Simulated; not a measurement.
# TiAu (Pm-3m): from the cell to its phonons

Wanted: phonon frequencies of TiAu (Pm-3m) and what follows from them.

Calculated with an electronic-structure code; DFT PBEsol, scalar-relativistic, plane waves, PAW; PAW set soft_1.

**1. Set-up**

It takes space group Pm-3m (No. 221, cubic). Conventional cell: a = 3.254 Å, b = 3.254 Å, c = 3.254 Å, α = 90.00°, β = 90.00°, γ = 90.00°. Ti has 8 Au at 2.82 Å nearest. Au has 8 Ti at 2.82 Å nearest. Farther neighbours are not listed.

Coordinates:

```cif
data_structure
_symmetry_space_group_name_H-M 'P 1'
_symmetry_Int_Tables_number 1
_cell_length_a 3.2540
_cell_length_b 3.2540
_cell_length_c 3.2540
_cell_angle_alpha 90.000
_cell_angle_beta 90.000
_cell_angle_gamma 90.000
_cell_volume 34.46
loop_
_atom_site_label
_atom_site_type_symbol
_atom_site_fract_x
_atom_site_fract_y
_atom_site_fract_z
_atom_site_occupancy
Ti1 Ti 0.50000 0.50000 0.50000 1
Au2 Au 0.00000 0.00000 0.00000 1
```

**2. A magnetic order at the starting cell, 2 atoms**

Phonons depend on the magnetic state, so simple orders are compared first, at the starting cell. This run starts ferromagnetic.

Contents of input.yaml:

```yaml
crystal:
  lattice:
    - [3.254, 0.0, 0.0]
    - [0.0, 3.254, 0.0]
    - [0.0, 0.0, 3.254]
  atoms:
    - { symbol: Ti, position: [0.5, 0.5, 0.5], spin: 1.0 }
    - { symbol: Au, position: [0.0, 0.0, 0.0] }
kpoints:
  mp_grid: { grid: [10, 10, 10] }
hamiltonian:
  xc: pbesol
  pseudopotentials: { kind: paw, paw: { folder: soft_1 }, xc_functional: pbe }
scf:
  occupations: { method: gaussian, width: 0.05 }
  max_iter: 100
output:
  forces: true
  stress: true
  eigenvalues: true
  populations: true
magnetization:
  spin_polarized: true
```

On the command line:

```console
> dft run input.yaml --threads 4 --pin off --max-ram 10240MiB --backend cpu --events-out ev --progress --plain --runs-dir out
```

Numbers of over 12 decimals in the logs are rounded to 6 here.

Output:

```text
Engine: dft, x86_64-unknown-linux-gnu
Pseudopotentials: kind: paw
Pseudopotential: Ti, paw, valence charge 12, recommended cutoff 420 eV (normal), soft_1/Ti.paw
Pseudopotential: Au, paw, valence charge 19, recommended cutoff 420 eV (normal), soft_1/Au.paw
Functional definition: PBEsol
  exchange = pbesol_x
  correlation = pbesol_c
[...]
k-point 2 ↑: bands = [... 12 lower, 12.6408, 12.8761, 16.8303, 17.1844, 18.1993, 18.1993, 18.7791, 21.2156]
  k-point 55 ↓: bands = [... 12 lower, 13.8884, 15.2869, 15.2869, 15.2869, 19.4442, 19.5842, 19.5842, 24.7051]
--- Löwdin populations: 2 sites ---
  site symbol       q [e]    m [muB]
     0     Ti     11.8351     0.4610
     1     Au     18.7357     0.0163
  spilling = 0.013847 (of n_electrons = 31.000000)
[key lines of the parts left out:]
SCF converged after 13 iterations
Magnetization: 0.4987 μB (15.7494 up, 15.2506 down)
Free energy (F): -15483.413932 eV
Fermi energy:    17.101183 eV
P = ⅓ Tr σ = -4.5747 GPa (-45.747 kbar)
```

Wall time 8 s (4 threads of Intel Xeon Platinum 8259CL at 2.50GHz (Skylake/Cascade Lake), shared host); peak memory 0.42 GiB.

Numbers from this step:

```yaml
magnetization: 0.4987 μB
absolute_magnetization: 0.5001 μB
site_moments: 0.3672, 0.03630 μB
pressure: -4.575 GPa
volume_per_atom: 17.23 Å³
gap_on_the_k_mesh: 0 eV
```

The cell carries a net spin moment of 0.50 μB and an absolute one of 0.50 μB.

**3. A magnetic order at the starting cell, 4 atoms**

Phonons depend on the magnetic state, so simple orders are compared first, at the starting cell. This run starts antiferromagnetic, q = (0.5, 0.5, 0.5).

System of this step: TiAu (Pm-3m). The structure is cubic, space group Pm-3m (No. 221). Conventional cell: a = 3.254 Å, b = 3.254 Å, c = 3.254 Å, α = 90.00°, β = 90.00°, γ = 90.00°. Ti has 8 Au at 2.82 Å nearest. Nearest to Au lie 8 Ti at 2.82 Å. Farther neighbours are not listed.

input.yaml, the sections that differ from step 2:

```yaml
crystal:
  lattice:
    - [3.254, 3.254, 0.0]
    - [3.254, 0.0, 3.254]
    - [3.254, 0.0, -3.254]
  atoms:
    - { symbol: Ti, position: [0.5, 0.25, 0.75], spin: 1.0 }
    - { symbol: Ti, position: [0.5, 0.75, 0.25], spin: -1.0 }
    - { symbol: Au, position: [0.0, 0.0, 0.0] }
    - { symbol: Au, position: [0.0, 0.5, 0.5] }
# kpoints, hamiltonian, scf, output, magnetization: as in step 2
```

Output:

```text
[...]
Crystal: 4 atoms, lattice volume = 68.910 Å³
Basis set: ecut = 420 eV, 1363 PW (Γ), exchange–correlation on 64×64×64 points (8 copies of the dense FFT grid, shifted against one another)
Bands: 39, of which v1, the nominal top of the filled ones, is band 31 counted from 1 (30 counted from 0)
Symmetry: 48 space group operations
[...]
k-point 46 ↓: bands = [... 27 lower, 14.5730, 14.5944, 15.2309, 16.5508, 17.0469, 17.3931, 17.3961, 17.8524, ... 4 higher]
--- Löwdin populations: 4 sites ---
  site symbol       q [e]    m [muB]
     0     Ti     11.8267    -0.8698
     1     Ti     11.8267    -0.8698
     2     Au     18.7430    -0.0438
     3     Au     18.7430    -0.0438
  spilling = 0.013880 (of n_electrons = 62.000000)
[key lines of the parts left out:]
SCF converged after 2 iterations
Magnetization: -1.9100 μB (30.0450 up, 31.9550 down)
Free energy (F): -30966.838275 eV
Fermi energy:    17.093700 eV
P = ⅓ Tr σ = -3.7501 GPa (-37.501 kbar)
```

Run time: 56 s. Hardware: 4 threads; peak memory 1 GiB; 3.2 min of CPU time.

The cell carries a net spin moment of 1.91 μB and an absolute one of 1.91 μB.

**4. A magnetic order at the starting cell, 4 atoms (run 2)**

Phonons depend on the magnetic state, so simple orders are compared first, at the starting cell. This run starts antiferromagnetic, q = (0, 0, 0.5).

input.yaml, the sections that differ from step 3:

```yaml
crystal:
  lattice:
    - [3.254, 0.0, 0.0]
    - [0.0, 3.254, 0.0]
    - [0.0, 0.0, 6.508]
  atoms:
    - { symbol: Ti, position: [0.5, 0.5, 0.25], spin: 1.0 }
    - { symbol: Ti, position: [0.5, 0.5, 0.75], spin: -1.0 }
    - { symbol: Au, position: [0.0, 0.0, 0.0] }
    - { symbol: Au, position: [0.0, 0.0, 0.5] }
kpoints:
  mp_grid: { grid: [10, 10, 6] }
# hamiltonian, scf, output, magnetization: as in step 3
```

Output:

```text
[...]
Crystal: 4 atoms, lattice volume = 68.910 Å³
Basis set: ecut = 420 eV, 1373 PW (Γ), exchange–correlation on 48×48×90 points (8 copies of the dense FFT grid, shifted against one another)
Bands: 39, of which v1, the nominal top of the filled ones, is band 31 counted from 1 (30 counted from 0)
Symmetry: 16 space group operations
[...]
k-point 83 ↓: bands = [... 27 lower, 15.2264, 15.7291, 15.7291, 15.8334, 15.8334, 18.2386, 18.6942, 18.9574, ... 4 higher]
--- Löwdin populations: 4 sites ---
  site symbol       q [e]    m [muB]
     0     Ti     11.8338     0.6109
     1     Ti     11.8338    -0.6109
     2     Au     18.7375     0.0000
     3     Au     18.7375     0.0000
  spilling = 0.013828 (of n_electrons = 62.000000)
[key lines of the parts left out:]
SCF converged after 14 iterations
Magnetization: 0.0000 μB (31.0000 up, 31.0000 down)
Free energy (F): -30966.836067 eV
Fermi energy:    17.098575 eV
P = ⅓ Tr σ = -4.5251 GPa (-45.251 kbar)
```

It took 19 s on 4 threads; peak memory 0.7 GiB.

The cell carries a net spin moment of 0.00 μB and an absolute one of 1.20 μB, so the moments cancel.

**5. The orders compared**

An antiferromagnetic start is carried into the relaxation if it ends more than 3 meV per atom below the ferromagnetic start.

This step gave:

- start carried on: ferromagnetic

Orders, by row:

```tsv
starting order	atoms	energy from the first start (meV/atom)	largest moment (μB)	gap on mesh (eV)	net moment of the cell (μB)	order kept
ferromagnetic	2	0	0.37	0	0.5	yes
antiferromagnetic, q = (0.5, 0.5, 0.5)	4	-2.7	0.68	0	-1.91	no
antiferromagnetic, q = (0, 0, 0.5)	4	-2	0.47	0	0	yes
```

The start carried on is the ferromagnetic one.

**6. Relaxation**

Harmonic phonons are second derivatives at a point where the forces vanish, and they are wanted at zero stress, so atoms and cell are relaxed first.

System of this step: TiAu (Pm-3m). It takes space group Pm-3m (No. 221, cubic). The conventional cell has a = 3.254 Å, b = 3.254 Å, c = 3.254 Å, α = 90.00°, β = 90.00°, γ = 90.00°. Ti has 8 Au at 2.82 Å nearest. Au has 8 Ti at 2.82 Å nearest. Farther neighbours are not listed.

input.yaml, the sections that differ from step 4:

```yaml
crystal:
  lattice:
    - [3.254, 0.0, 0.0]
    - [0.0, 3.254, 0.0]
    - [0.0, 0.0, 3.254]
  atoms:
    - { symbol: Ti, position: [0.5, 0.5, 0.5], spin: 0.48 }
    - { symbol: Au, position: [0.0, 0.0, 0.0] }
kpoints:
  mp_grid: { grid: [14, 14, 14] }
scf:
  occupations: { method: gaussian, width: 0.1 }
relax:
  adjacent_minimum: "off"
  f_tol: 0.005
  max_steps: 80
  cell: { stress_tol: 0.05 }
# hamiltonian, output, magnetization: as in step 4
```

Output:

```text
[...]
Crystal: 2 atoms, lattice volume = 34.455 Å³
Basis set: ecut = 420 eV, 691 PW (Γ), exchange–correlation on 48×48×48 points (8 copies of the dense FFT grid, shifted against one another)
Bands: 20, of which v1, the nominal top of the filled ones, is band 16 counted from 1 (15 counted from 0)
Symmetry: 48 space group operations
[...]
k-points: 120 of 2744
[...]
Starting moments: Σ|m| = 0.48 μB on 1 of 2 sites
[...]
SCF iter   1: F=—  HF=-15487.252261 eV  |F-HF|=—  |Δ(HF+E_count)|=         —  Δρ=1.19e-1 (↑1.17e-1 ↓1.19e-1)  dr2=3.21e1  dr2_m=3.77e-3  M=0.549 μB ∫|m|=0.553 μB  β_m=0.30  ethr=3.10e-3  ⟨swp⟩=4.3  Hψ=17587  notcnv=0
[...]
SCF iter  14: F=-15483.426937 eV  HF=-15483.426937 eV  |F-HF|=1.09e-11  |Δ(HF+E_count)|=  2.15e-10  Δρ=2.57e-7 (↑2.57e-7 ↓1.66e-7)  dr2=2.53e-11  dr2_m=1.12e-11  M=0.931 μB ∫|m|=0.933 μB  ethr=5.32e-12  ⟨swp⟩=1.2  Hψ=12929  notcnv=0
SCF 1 converged in 14 iterations: F = -15483.426937 eV  dr2 = 2.53e-11
[...]
relax step   1: F+E_penalty+E_count = -15483.42693722 eV  Δ(F+E_penalty+E_count) = +0.000e0 eV  max|allowed force component| = 3.077e-29 eV/Å  Δτ_max = 0.0000 Å  P = -3.899 GPa  Ω = 34.455 Å³  (14 SCF iters, dr2 threshold 1.00e-7 eV, accepted)
Crystal: 2 atoms, lattice volume = 32.107 Å³
Basis set: ecut = 420 eV, 619 PW (Γ), exchange–correlation on 48×48×48 points (8 copies of the dense FFT grid, shifted against one another)
[...]
SCF iter   9: F=-15483.411320 eV  HF=-15483.411320 eV  |F-HF|=2.81e-9  |Δ(HF+E_count)|=   3.78e-9  Δρ=1.58e-6 (↑1.58e-6 ↓1.09e-6)  dr2=3.11e-9  dr2_m=1.18e-10  M=0.595 μB ∫|m|=0.596 μB  ethr=3.07e-11  ⟨swp⟩=1.5  Hψ=13879  notcnv=0
SCF 2 converged in 9 iterations: F = -15483.411320 eV  dr2 = 3.11e-9
relax step   2: F+E_penalty+E_count = -15483.41132037 eV  Δ(F+E_penalty+E_count) = +1.562e-2 eV  max|allowed force component| = 1.683e-29 eV/Å  Δτ_max = 0.0000 Å  P = +6.849 GPa  Ω = 32.107 Å³  energy of the carried Pulay correction = +6.105e-4 eV  (9 SCF iters, dr2 threshold 2.00e-7 eV, rejected (line search))
Crystal: 2 atoms, lattice volume = 33.565 Å³
[...]
SCF iter  11: F=-15483.439014 eV  HF=-15483.439014 eV  |F-HF|=0.00e0  |Δ(HF+E_count)|=  1.64e-11  Δρ=1.57e-8 (↑1.57e-8 ↓8.51e-9)  dr2=1.85e-13  dr2_m=1.50e-14  M=0.838 μB ∫|m|=0.839 μB  ethr=1.00e-12  ⟨swp⟩=3.9  Hψ=18993  notcnv=0
SCF 3 converged in 11 iterations: F = -15483.439014 eV  dr2 = 1.85e-13
relax step   3: F+E_penalty+E_count = -15483.43901392 eV  Δ(F+E_penalty+E_count) = -1.208e-2 eV  max|allowed force component| = 1.972e-30 eV/Å  Δτ_max = 0.0000 Å  P = -0.299 GPa  Ω = 33.565 Å³  energy of the carried Pulay correction = +2.265e-4 eV  (11 SCF iters, accepted)
[...]
relax step   4: F+E_penalty+E_count = -15483.43909795 eV  Δ(F+E_penalty+E_count) = -8.403e-5 eV  max|allowed force component| = 7.954e-30 eV/Å  Δτ_max = 0.0000 Å  P = +0.009 GPa  Ω = 33.493 Å³  energy of the carried Pulay correction = +2.451e-4 eV  (8 SCF iters, dr2 threshold 2.00e-7 eV, accepted)
[...]
SCF iter   9: F=-15483.438828 eV  HF=-15483.438828 eV  |F-HF|=5.46e-12  |Δ(HF+E_count)|=  7.28e-12  Δρ=3.16e-8 (↑3.16e-8 ↓2.10e-8)  dr2=1.57e-12  dr2_m=1.87e-14  M=0.827 μB ∫|m|=0.828 μB  ethr=1.00e-12  ⟨swp⟩=3.6  Hψ=16990  notcnv=0
SCF 5 converged in 9 iterations: F = -15483.438828 eV  dr2 = 1.57e-12
relax step   5: F+E_penalty+E_count = -15483.43882836 eV  Δ(F+E_penalty+E_count) = +2.696e-4 eV  max|allowed force component| = 5.062e-30 eV/Å  Δτ_max = 0.0000 Å  P = +0.016 GPa  Ω = 33.493 Å³  stress off target by 1.55e-2 GPa  SCF on the basis re-selected at this cell (its energy is not comparable with the rows above)  (9 SCF iters)
basis re-selected at this cell: Δ(F+E_penalty+E_count) = +2.696e-4 eV, ΔP = +0.007 GPa vs the last step (what re-selecting the basis moved, of the pressure what is left beyond the Pulay correction that the steps carried, after the strain that the cell walked since its last selection, with what the two solves' SCF thresholds leave and, on support functions, any second-order correction that the steps lacked; it is no m [...]
SCF converged after 9 iterations
Magnetization: 0.8267 μB (15.9133 up, 15.0867 down)
Absolute magnetization: 0.8281 μB (∫|ρ↑−ρ↓|, with the PAW one-centre terms)
[...]
Per-site moments (μB) at R_I (Å): [(0.585684, 1.151521), (0.076817, 1.151521)]
Free energy (F): -15483.438828 eV
[...]
Internal energy: -15483.424548 eV  (E = F + TS)
E sigma→0 (E₀):  -15483.431688 eV
Entropy (-TS):   -0.014280 eV (-7.140 meV/atom)
Fermi energy:    17.720937 eV
[...]
--- Stress (GPa, compression-positive) ---
        0.015534       0.000000      -0.000000
        0.000000       0.015534      -0.000000
       -0.000000      -0.000000       0.015534
  P = ⅓ Tr σ = 0.0155 GPa (0.155 kbar)
--- Band table (eV; the first three rows and the last of 240) ---
  k-point 0 ↑: bands = [... 12 lower, 13.2868, 13.2868, 17.7297, 17.7297, 19.6160, 19.6160, 19.6160, 24.4579]
  k-point 1 ↑: bands = [... 12 lower, 13.2661, 13.3014, 17.6769, 17.7456, 19.4760, 19.4760, 19.5888, 23.9749]
  k-point 2 ↑: bands = [... 12 lower, 13.2087, 13.3428, 17.5268, 17.7714, 19.1357, 19.1357, 19.5120, 22.8782]
  k-point 119 ↓: bands = [... 12 lower, 14.4826, 15.8887, 15.8887, 15.8887, 20.2054, 20.4715, 20.4715, 25.5797]
--- Relaxed structure (4 steps of the walk, 3 accepted, 1 SCFs on fresh bases) ---
  F+E_penalty+E_count = -15483.43882836 eV   max|allowed force component| = 5.062e-30 eV/Å   (the final SCF, on the basis selected at the relaxed cell)
  cell:  # Å, volume = 33.4928 Å³
    - [3.223422, 0, 0]
    - [0, 3.223422, 0.0]
    - [0, 0.0, 3.223422]
  atoms:
    - { symbol: Ti, position: [0.5, 0.5, 0.5] }
    - { symbol: Au, position: [0, 0, 0] }
--- Löwdin populations: 2 sites ---
  site symbol       q [e]    m [muB]
     0     Ti     11.8497     0.7484
     1     Au     18.7201     0.0411
  spilling = 0.013879 (of n_electrons = 31.000000)
```

Wall time 28 s (4 threads); peak memory 0.49 GiB; 98 s of CPU time.

Relaxation path:

```tsv
step	energy less that of the first step (eV)	largest force component (eV/Å)	pressure (GPa)	volume (Å³)
1	0.0000	0.0000	-3.90	34.46
2	0.0156	0.0000	6.85	32.11
3	-0.0121	0.0000	-0.30	33.56
4	-0.0122	0.0000	0.01	33.49
5*	-0.0119	0.0000	0.02	33.49
```

Relaxation steps marked * repeat the geometry before them on a plane-wave basis chosen anew for their cell, so energy and pressure can jump there. Relaxation step 2 was tried and not accepted.

The run keeps the 48 symmetry operations that it works with, so distortions that break them were not tested.

```tsv
conventional cell, symmetrised	before	after	change
a (Å)	3.254	3.223	-0.9 %
b (Å)	3.254	3.223	-0.9 %
c (Å)	3.254	3.223	-0.9 %
volume (Å³/atom)	17.23	16.75	-2.8 %
```

The relaxed structure:

```xyz
2
Lattice="3.2234 0.0000 0.0000 0.0000 3.2234 0.0000 0.0000 0.0000 3.2234" Properties=species:S:1:pos:R:3 pbc="T T T"
Ti    1.6117    1.6117    1.6117
Au    0.0000    0.0000    0.0000
```

This step gave:

```yaml
magnetization: 0.8267 μB
absolute_magnetization: 0.8281 μB
site_moments: 0.5857, 0.07682 μB
pressure: 0.01553 GPa
volume_per_atom: 16.75 Å³
```

In this step the volume went from 17.23 to 16.75 Å³/atom.

**7. Tight relaxation**

Phonons need a cell at rest on their own settings, so the relaxation is repeated with tight tolerances on forces and stress on the k mesh and occupations of the first response run.

Contents of input.yaml:

```yaml
crystal:
  lattice:
    - [3.2234221652, 0.0, 0.0]
    - [0.0, 3.2234221652, 0.0]
    - [0.0, 0.0, 3.2234221652]
  atoms:
    - { symbol: Ti, position: [0.5, 0.5, 0.5], spin: 0.64 }
    - { symbol: Au, position: [0.0, 0.0, 0.0] }
kpoints:
  mp_grid: { grid: [16, 16, 16] }
hamiltonian:
  xc: pbesol
  pseudopotentials: { kind: paw, paw: { folder: soft_1 }, xc_functional: pbe }
scf:
  occupations: { method: gaussian, width: 0.15 }
output:
  forces: true
  stress: true
  eigenvalues: true
  populations: true
  write_density: true
  write_potential: true
  elf: true
  volumetric_format: npy
magnetization:
  spin_polarized: true
relax:
  adjacent_minimum: "off"
  f_tol: 0.001
  max_steps: 60
  cell: { stress_tol: 0.01 }
```

Output:

```text
[...]
Crystal: 2 atoms, lattice volume = 33.493 Å³
Basis set: ecut = 420 eV, 691 PW (Γ), exchange–correlation on 48×48×48 points (8 copies of the dense FFT grid, shifted against one another)
Bands: 20, of which v1, the nominal top of the filled ones, is band 16 counted from 1 (15 counted from 0)
Symmetry: 48 space group operations
[...]
cell:  # Å, volume = 33.4545 Å³
    - [3.222192, 0, 0.0]
    - [0, 3.222192, 0]
    - [0.0, 0, 3.222192]
  atoms:
    - { symbol: Ti, position: [0.500000, 0.500000, 0.500000] }
    - { symbol: Au, position: [0, 0, 0] }
--- Löwdin populations: 2 sites ---
  site symbol       q [e]    m [muB]
     0     Ti     11.8533     0.6080
     1     Au     18.7186     0.0294
  spilling = 0.013810 (of n_electrons = 31.000000)
[key lines of the parts left out:]
SCF converged after 7 iterations
Magnetization: 0.6675 μB (15.8337 up, 15.1663 down)
Free energy (F): -15483.447733 eV
Fermi energy:    17.746605 eV
P = ⅓ Tr σ = -0.0002 GPa (-0.002 kbar)
```

The job ended after 30 s (4 threads; peak memory 0.55 GiB).

Little changed from the start: no atom moved by 0.005 Å and no cell edge by 0.1 %.

Numbers from this step:

| Quantity | Value |
| --- | --- |
| magnetization | 0.6675 μB |
| absolute magnetization | 0.6687 μB |
| site moments | 0.4786, 0.05782 μB |
| pressure | -2.26e-4 GPa |
| volume per atom | 16.73 Å³ |

Spin density in the ac plane at fractional y = 0.000, with atoms of Au within 0.2 Å of it.

Values in units of 1e-2 e/Å³, 14 rows by 14 columns, each cell a mean:
```
 3.0  2.5  3.0  2.5  0.9  0.1  0.0 -0.1  0.0  0.2  1.2  2.7  2.9  2.5
 4.4  2.5  1.2  0.8  0.4  0.1  0.1  0.1  0.1  0.2  0.4  0.8  1.2  2.9
 4.1  2.4  0.7  0.2  0.2  0.3  0.4  0.4  0.4  0.3  0.2  0.3  0.8  2.7
 1.7  1.0  0.4  0.2  0.4  0.7  0.9  0.9  0.8  0.6  0.4  0.2  0.4  1.2
 0.3  0.2  0.2  0.3  0.7  1.1  1.5  1.6  1.4  1.0  0.6  0.3  0.2  0.2
-0.1  0.0  0.1  0.4  0.9  1.6  2.0  2.2  2.0  1.4  0.8  0.4  0.1  0.0
-0.1  0.0  0.1  0.5  1.0  1.7  2.3  2.5  2.2  1.6  0.9  0.4  0.1 -0.1
-0.1  0.0  0.1  0.4  1.0  1.6  2.1  2.3  2.0  1.5  0.9  0.4  0.1  0.0
 0.2  0.1  0.2  0.4  0.7  1.2  1.6  1.7  1.6  1.1  0.7  0.3  0.1  0.1
 1.2  0.8  0.3  0.3  0.5  0.7  1.0  1.0  0.9  0.7  0.4  0.2  0.4  0.9
 3.8  2.2  0.7  0.2  0.3  0.4  0.4  0.5  0.4  0.3  0.2  0.2  0.8  2.5
 4.6  2.6  1.1  0.7  0.3  0.2  0.1  0.1  0.1  0.2  0.4  0.7  1.2  3.0
 3.2  2.5  2.6  2.2  0.8  0.1  0.0  0.0  0.0  0.2  1.0  2.4  2.5  2.5
 2.7  3.2  4.6  3.8  1.2  0.2 -0.1 -0.1 -0.1  0.3  1.7  4.1  4.4  3.0
```
Columns run along a (3.2 Å), rows up along c (3.2 Å). Atoms in or near the plane, at fractional coordinates: Au at (0.00, 0.00).

ELF in the ac plane at fractional y = 0.000, with atoms of Au within 0.2 Å of it. It is the smooth field of the valence electrons, not physical close to the nuclei.

Ten even steps from '_' (0.24) to '@' (0.87):
```
%%##++==--::____________::--==++##
**++==----..____________..----==++
====----::......____......::----==
------::....................::----
::::............................::
______........................____
______........________........____
________......________......______
________......________......______
______........________........____
______........................____
::::............................::
------::....................::----
====----::......____......::----==
**++==----..____________..----==++
%%##++==--::____________::--==++##
@@%%**==--::____________::--==**%%
```
Columns run along a (3.2 Å), rows up along c (3.2 Å). Atoms in or near the plane, at fractional coordinates: Au at (0.00, 0.00).

Valence density in the ac plane at fractional y = 0.000, with atoms of Au within 0.2 Å of it. It is the smooth field of the valence electrons, not physical close to the nuclei.

Values in e/Å³, 14 rows by 14 columns, each cell a mean:
```
13 11  7  3  1  0  0  0  0  1  1  4  7 11
 8  7  4  2  1  0  0  0  0  0  1  2  5  7
 4  4  2  1  1  0  0  0  0  0  1  1  2  4
 2  1  1  1  0  0  0  0  0  0  0  1  1  1
 1  0  0  0  0  0  0  0  0  0  0  0  0  1
 0  0  0  0  0  0  0  0  0  0  0  0  0  0
 0  0  0  0  0  0  0  0  0  0  0  0  0  0
 0  0  0  0  0  0  0  0  0  0  0  0  0  0
 0  0  0  0  0  0  0  0  0  0  0  0  0  0
 1  1  1  0  0  0  0  0  0  0  0  1  1  1
 4  3  2  1  0  0  0  0  0  0  1  1  2  3
 8  6  4  2  1  0  0  0  0  0  1  2  4  7
12 10  6  3  1  0  0  0  0  0  1  4  7 11
15 12  8  4  1  0  0  0  0  1  2  4  8 13
```
Columns run along a (3.2 Å), rows up along c (3.2 Å). Atoms in or near the plane, at fractional coordinates: Au at (0.00, 0.00).

The forces vanish by symmetry and the pressure is 0.000 GPa, within the tolerances set. The cell now holds 16.73 Å³/atom.

[end of part 1 of 2]

[Logs are printed without paths, hosts, clocks, repeated set-up lines and the standing remarks that a program may print on its own settings, such as how far it seeks lower states.]

[Hosts, paths, dates, database ids (printed as entryN), source tags and the programs' standing remarks are cut or masked in the printed files.]
